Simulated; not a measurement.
# Optical spectrum of HfSeS (model structure), level by level

Aim: to see which settings the spectrum of HfSeS (model structure) depends on, and what each costs. The cell was made here by substitution or stacking, whether or not such a phase is known.

Main program and level: unnamed code; DFT, PBE, plane-wave PAW, default files, scalar-relativistic, independent-particle optical response without local fields.

This is a report of a sequence of runs, with most program output left out.

### 1. Set-up

The cell holds 3 atoms: 1 Hf, 1 Se and 1 S. Its edges and angles: a = 3.750 Å, b = 6.495 Å, c = 29.795 Å, α = 90.0°, β = 90.0°, γ = 150.0°. All Zr replaced by Hf in a single layer of ZrSeS. Vacuum lies along c. The height across the vacuum is the one that the program set for its solve, not the one typed.

### 2. Relaxation

Spectra hang on bond lengths, so the cell is first brought to its minimum.

This step: DFT, PBE, plane-wave PAW, default files, scalar-relativistic, relaxation.

input.yaml reads:

```yaml
crystal:
  lattice:
    - [3.75002383, 0.0, 0.0]
    - [-5.62503575, 3.2476159, 0.0]
    - [0.0, 0.0, 18.99728789]
  atoms:
    - { symbol: Hf, position: [0.0, 0.0, 0.49384164] }
    - { symbol: Se, position: [0.0, 0.66666667, 0.57888726] }
    - { symbol: S, position: [0.0, 0.33333333, 0.42111274] }
  periodic: [true, true, false]
kpoints:
  mp_grid: { grid: [14, 14, 1] }
scf:
  occupations: { method: fermi_dirac, width: 0.05 }
hamiltonian:
  xc: pbe
  pseudopotentials: { kind: paw }
output:
  forces: true
  stress: true
relax:
  f_tol: 0.02
  max_steps: 50
  cell: {}
```

Launch:

```console
dft run input.yaml --threads 4 --pin off --max-ram 8192MiB --backend cpu --events-out ev --progress --plain --runs-dir out
```

The job ended after 21 s (4 threads of AMD EPYC 7R13 (Zen 3), shared host; peak memory 0.89 GiB; 79 s of CPU time).

With the open boundary the program solves in a cell lengthened to 29.8 Å along the normal; volumes below are of that cell.

The steps of the relaxation:

| step | energy less that of the first step (eV) | largest force component (eV/Å) | volume (Å³) |
| --- | --- | --- | --- |
| 1 | 0.0000 | 0.0925 | 362.86 |
| 2 | -0.0075 | 0.0662 | 355.72 |
| 3 | -0.0073 | 0.0867 | 354.50 |
| 4 | -0.0078 | 0.0003 | 355.39 |
| 5* | -0.0076 | 0.0003 | 355.39 |

Relaxation steps marked * repeat the geometry before them on a plane-wave basis chosen anew for their cell, so energy and pressure can jump there. Relaxation step 3 was tried and not accepted.

The run keeps the 6 symmetry operations that it works with, so distortions that break them were not tested.

| cell as run | before | after | change |
| --- | --- | --- | --- |
| a (Å) | 3.750 | 3.711 | -1.0 % |
| b (Å) | 6.495 | 6.428 | -1.0 % |

The atoms that moved most (Å, along periodic axes as changes of fractional coordinates times the final cell, across vacuum about the mean position):

| atom | dx | dy | dz | length |
| --- | --- | --- | --- | --- |
| Se2 | 0.000 | 0.000 | 0.011 | 0.011 |
| S3 | 0.000 | 0.000 | -0.010 | 0.010 |

The relaxed structure:

```xyz
3
Lattice="3.7112 0.0000 0.0000 -5.5668 3.2140 0.0000 0.0000 0.0000 29.7946" Properties=species:S:1:pos:R:3
Hf    0.0000    0.0000    9.3807
Se   -3.7112    2.1427   11.0083
S    -1.8556    1.0713    7.9900
```

The relaxation ends with a largest force component of 2.6e-4 eV/Å.

### 3. Spectrum

The spectrum is a sum over vertical transitions between filled and empty bands at the fixed density, so many empty bands are needed.

This step: DFT, PBE, plane-wave PAW, default files, scalar-relativistic, independent-particle optical response without local fields.

input.yaml reads:

```yaml
crystal:
  lattice:
    - [3.7112297836, 2.9e-09, 0.0]
    - [-5.5668446779, 3.2140192676, 0.0]
    - [0.0, 0.0, 29.7945759563]
  atoms:
    - { symbol: Hf, position: [0.0, 0.0, 0.3148443098] }
    - { symbol: Se, position: [0.0, 0.6666666667, 0.3694720829] }
    - { symbol: S, position: [0.0, 0.3333333333, 0.2681703867] }
  periodic: [true, true, false]
kpoints:
  mp_grid: { grid: [14, 14, 1] }
scf:
  occupations: { method: fixed }
hamiltonian:
  xc: pbe
  pseudopotentials: { kind: paw }
output:
  optics:
    e_range: [0, 20]
    de: 0.05
    sigma: 0.1
    nscf_kmesh: { grid: [27, 27, 1] }
    bands: { spectra_wanted_up_to: 20 }
```

It took 2.8 min on 4 threads; peak memory 3 GiB; 11 min of CPU time.

This step gave:

```
static polarisability along x                         : 5.692 Å
onset (0.5 % absorbance, or the direct gap if higher) : 1.626 eV
strongest absorbance peak                             : 2.132 eV
peak absorbance                                       : 21.48 %
least direct gap on the mesh                          : 1.626 eV
bands summed                                          : 123
spectra valid up to                                   : 26.92 eV
program's estimate of the k-sum error in Im epsilon   : 0.05 %
electrons in the f-sum                                : 23.35
```

The absorbance of the free sheet, E ∥ x or y has structure finer than the step of the table below, so its rows give means over 1 eV, whole bins alone (the curve runs from 0 to 20 eV). Peaks (eV: height): 2.1: 21.3, 5.1: 17.0, 6.2: 17.9, 6.6: 15.7, 12.1: 8.57.

Table of absorbance of the free sheet, E ∥ x or y by photon energy; means over each step:

| photon energy (eV) | absorbance of the free sheet, E ∥ x or y (%) |
| --- | --- |
| 1 | 0.00424 |
| 2 | 10.3 |
| 3 | 4.33 |
| 4 | 4.91 |
| 5 | 11.5 |
| 6 | 14.5 |
| 7 | 12.6 |
| 8 | 10.3 |
| 9 | 9.72 |
| 10 | 8.50 |
| 11 | 6.34 |
| 12 | 7.72 |
| 13 | 7.11 |
| 14 | 5.76 |
| 15 | 4.81 |
| 16 | 3.89 |
| 17 | 2.77 |
| 18 | 2.11 |
| 19 | 1.60 |

### 4. Functional PBEsol

Another local or semilocal functional on the same cell shows how much of the result is the choice of functional.

This step: DFT, PBEsol, plane-wave PAW, default files, scalar-relativistic, independent-particle optical response without local fields.

input.yaml, as its differences from that of step 3:

```diff
@@ -15,3 +15,3 @@
 hamiltonian:
-  xc: pbe
+  xc: pbesol
   pseudopotentials: { kind: paw }
```

It took 2.8 min on 4 threads; peak memory 3 GiB; 11 min of CPU time.

Read-outs, printed or worked out from the files:

| Item | Value |
| --- | --- |
| static polarisability along x | 6.002 Å |
| onset (0.5 % absorbance, or the direct gap if higher) | 1.561 eV |
| strongest absorbance peak | 2.074 eV |
| peak absorbance | 21.74 % |
| least direct gap on the mesh | 1.561 eV |
| bands summed | 122 |
| spectra valid up to | 26.74 eV |
| program's estimate of the k-sum error in Im epsilon | 0.06 % |
| electrons in the f-sum | 23.34 |

The absorbance of the free sheet has structure finer than the step of the table below, so its rows give means over 0.5 eV, whole bins alone (the curve runs from 0 to 20 eV). Peaks (eV: height): base run 2.15: 21.3, 5.10: 17.0, 6.15: 17.9, 6.60: 15.7, 12.05: 8.57; functional PBEsol 2.05: 21.5, 5.10: 17.0, 6.10: 17.8, 12.00: 8.60.

The runs together. Absorbance of the free sheet against photon energy; means over each step:

| photon energy (eV) | base run (%) | functional PBEsol (%) |
| --- | --- | --- |
| 1.0 | 0 | 0 |
| 1.5 | 0.953 | 1.52 |
| 2.0 | 13.6 | 15.2 |
| 2.5 | 9.49 | 8.38 |
| 3.0 | 3.87 | 3.62 |
| 3.5 | 3.16 | 3.32 |
| 4.0 | 4.57 | 4.82 |
| 4.5 | 7.28 | 7.51 |
| 5.0 | 12.6 | 13.1 |
| 5.5 | 13.3 | 13.2 |
| 6.0 | 15.5 | 15.6 |
| 6.5 | 14.2 | 14.1 |
| 7.0 | 12.9 | 13.1 |
| 7.5 | 10.1 | 10.3 |
| 8.0 | 10.5 | 10.7 |
| 8.5 | 9.75 | 9.62 |
| 9.0 | 9.51 | 9.52 |
| 9.5 | 10.1 | 10.2 |
| 10.0 | 8.55 | 8.05 |
| 10.5 | 7.09 | 6.89 |
| 11.0 | 5.68 | 5.64 |
| 11.5 | 7.54 | 7.63 |
| 12.0 | 7.56 | 7.49 |
| 12.5 | 7.69 | 7.36 |
| 13.0 | 6.84 | 6.73 |
| 13.5 | 6.49 | 6.41 |
| 14.0 | 6.17 | 5.99 |
| 14.5 | 4.77 | 4.64 |
| 15.0 | 5.05 | 5.08 |
| 15.5 | 4.31 | 4.34 |
| 16.0 | 4.48 | 4.03 |
| 16.5 | 2.42 | 2.39 |
| 17.0 | 2.84 | 2.82 |
| 17.5 | 2.71 | 2.60 |
| 18.0 | 2.06 | 2.03 |
| 18.5 | 1.71 | 1.67 |
| 19.0 | 1.68 | 1.65 |
| 19.5 | 1.35 | 1.33 |

The static polarisability goes from 5.69 to 6.00 Å, the least direct gap goes from 1.63 to 1.56 eV, the onset goes from 1.63 to 1.56 eV and the strongest peak goes from 2.13 to 2.07 eV, at about the same cost.

### 5. Another setting tried

In this try the input is made faulty on purpose, to show what that does.

This step: DFT, PBE, plane-wave PAW, default files, scalar-relativistic, independent-particle optical response without local fields.

input.yaml, as its differences from that of step 4:

```diff
@@ -14,4 +14,5 @@
   occupations: { method: fixed }
+  max_iter: 60
 hamiltonian:
-  xc: pbesol
+  xc: pbe
   pseudopotentials: { kind: paw }
@@ -24 +25,2 @@
     bands: { spectra_wanted_up_to: 20 }
+    scheme: lorentzian
```

The job ended after 0.03 s (4 threads; peak memory 0.032 GiB).

The run ended with an error.

The program's message: “Error: YAML parse error: error: line 26 column 5: unknown variant `lorentzian`, expected one of fermi_dirac, gaussian, methfessel_paxton”

The change that led to it: output.optics.scheme = "lorentzian".

The cure is to go back to the base run's input.

### 6. Second-order susceptibility

The static χ(2) follows from first-order wave functions by the 2n+1 theorem, local fields included.

This step: DFT, PBE, plane-wave PAW, default files, scalar-relativistic, static second-order response by perturbation theory.

input.yaml, the sections that differ from step 5:

```yaml
scf:
  occupations: { method: fixed }
dielectric:
  raman: true
# crystal, kpoints, hamiltonian: as in step 5
# output: removed
```

Wall time 25 min (4 threads); peak memory 5.5 GiB.

The run was cut off at the time limit after its SCF cycle had converged; no result of it is taken.

### 7. Uniaxial strain, x -4.0 %

Deforming the cell changes overlaps and with them gaps and oscillator strengths.

This step: DFT, PBE, plane-wave PAW, default files, scalar-relativistic, independent-particle optical response without local fields.

input.yaml, the sections that differ from step 6:

```yaml
crystal:
  lattice:
    - [3.5627805923, 2.9e-09, 0.0]
    - [-5.3441708908, 3.2140192676, 0.0]
    - [0.0, 0.0, 29.7945759563]
  atoms:
    - { symbol: Hf, position: [0.0, 0.0, 0.3148443098] }
    - { symbol: Se, position: [0.0, 0.6666666667, 0.3694720829] }
    - { symbol: S, position: [0.0, 0.3333333333, 0.2681703867] }
  periodic: [true, true, false]
output:
  optics:
    e_range: [0, 20]
    de: 0.05
    sigma: 0.1
    nscf_kmesh: { grid: [26, 26, 1] }
    bands: { spectra_wanted_up_to: 20 }
# kpoints, scf, hamiltonian: as in step 6
# dielectric: removed
```

The job ended after 6.2 min (4 threads; peak memory 5.8 GiB).

This step gave:

| Property | Result |
| --- | --- |
| static polarisability along x | 6.640 Å |
| onset (0.5 % absorbance, or the direct gap if higher) | 1.274 eV |
| strongest absorbance peak | 6.713 eV |
| peak absorbance | 17.95 % |
| least direct gap on the mesh | 1.274 eV |
| bands summed | 121 |
| spectra valid up to | 26.94 eV |
| program's estimate of the k-sum error in Im epsilon | 0.87 % |
| electrons in the f-sum | 23.39 |

The atoms keep their fractional positions in the strained cell; they aren't relaxed.

The static polarisability goes from 5.69 to 6.64 Å, the least direct gap goes from 1.63 to 1.27 eV, the onset goes from 1.63 to 1.27 eV and the strongest peak, at 2.13 eV before, now lies at 6.71 eV, at 2.2 times the base run's time.

### 8. Settings drawn wide

A setting or two is moved away from the usual value to see whether the spectrum cares.

input.yaml reads:

```yaml
crystal:
  lattice:
    - [3.7112297836, 2.9e-09, 0.0]
    - [-5.5668446779, 3.2140192676, 0.0]
    - [0.0, 0.0, 29.7945759563]
  atoms:
    - { symbol: Hf, position: [0.0, 0.0, 0.3148443098] }
    - { symbol: Se, position: [0.0, 0.6666666667, 0.3694720829] }
    - { symbol: S, position: [0.0, 0.3333333333, 0.2681703867] }
  periodic: [true, true, false]
kpoints:
  mp_grid: { grid: [21, 21, 1] }
scf:
  occupations: { method: fixed }
hamiltonian:
  xc: pbe
  pseudopotentials: { kind: nc }
output:
  optics:
    e_range: [0, 20]
    de: 0.05
    sigma: 0.1
    nscf_kmesh: { grid: [27, 27, 1] }
    bands: { spectra_wanted_up_to: 20 }
```

Elapsed: 7.7 min, on 4 threads; peak memory 6.8 GiB.

The run was cut off at the time limit after its SCF cycle had converged; no result of it is taken.

### 9. The ladder

Missteps, static runs and runs along another axis are left out of this table.

Times are for 4 threads of AMD EPYC 7R13 (Zen 3), shared host. The series side by side:

| no. | run | strongest absorbance peak (eV) | static polarisability along x (Å) | onset (0.5 % absorbance, or the direct gap if higher) (eV) | time | memory (GiB) |
| --- | --- | --- | --- | --- | --- | --- |
| 1 | spectrum | 2.132 | 5.692 | 1.626 | 2.8 min | 3.0 |
| 2 | functional PBEsol | 2.074 | 6.002 | 1.561 | 2.8 min | 3.0 |
| 3 | uniaxial strain, x -4.0 % | 6.713 | 6.640 | 1.274 | 6.2 min | 5.8 |

### 10. What came out

```yaml
static_polarisability_along_x: 5.69 Å
onset_0p5_absorbance_or_the_direct_gap_if_higher: 1.63 eV
strongest_absorbance_peak: 2.13 eV
peak_absorbance: 21.5 %
```

What this shows: The static polarisability, missteps apart, moves most in “uniaxial strain, x -4.0 %” (+17 %) and “functional PBEsol” (+5 %). Lines 0.1 eV wide carry a tail of absorption under the direct gap, past the threshold already at 1.55 eV. Excitons and phonon-assisted transitions are missing, and so are local fields; PBE gaps are as a rule too small, which pulls the onset down and the polarisability up. In the base run ε includes the program's bounded estimate of what the bands above those summed add. Spin-orbit coupling is left out although heavy atoms are present. In the base run the cell is 29.8 Å high, and the in-plane polarisability is (ε − 1) times that height over 4π; a run in another cell uses its own height. Besides steps told in other documents, this task had 2 steps that ran out of time; those not told in a step above aren't shown.

[Logs are printed without paths, hosts, clocks, repeated set-up lines and the standing remarks that a program may print on its own settings, such as how far it seeks lower states.]

[Hosts, paths, dates, database ids (printed as entryN), source tags and the programs' standing remarks are cut or masked in the printed files.]
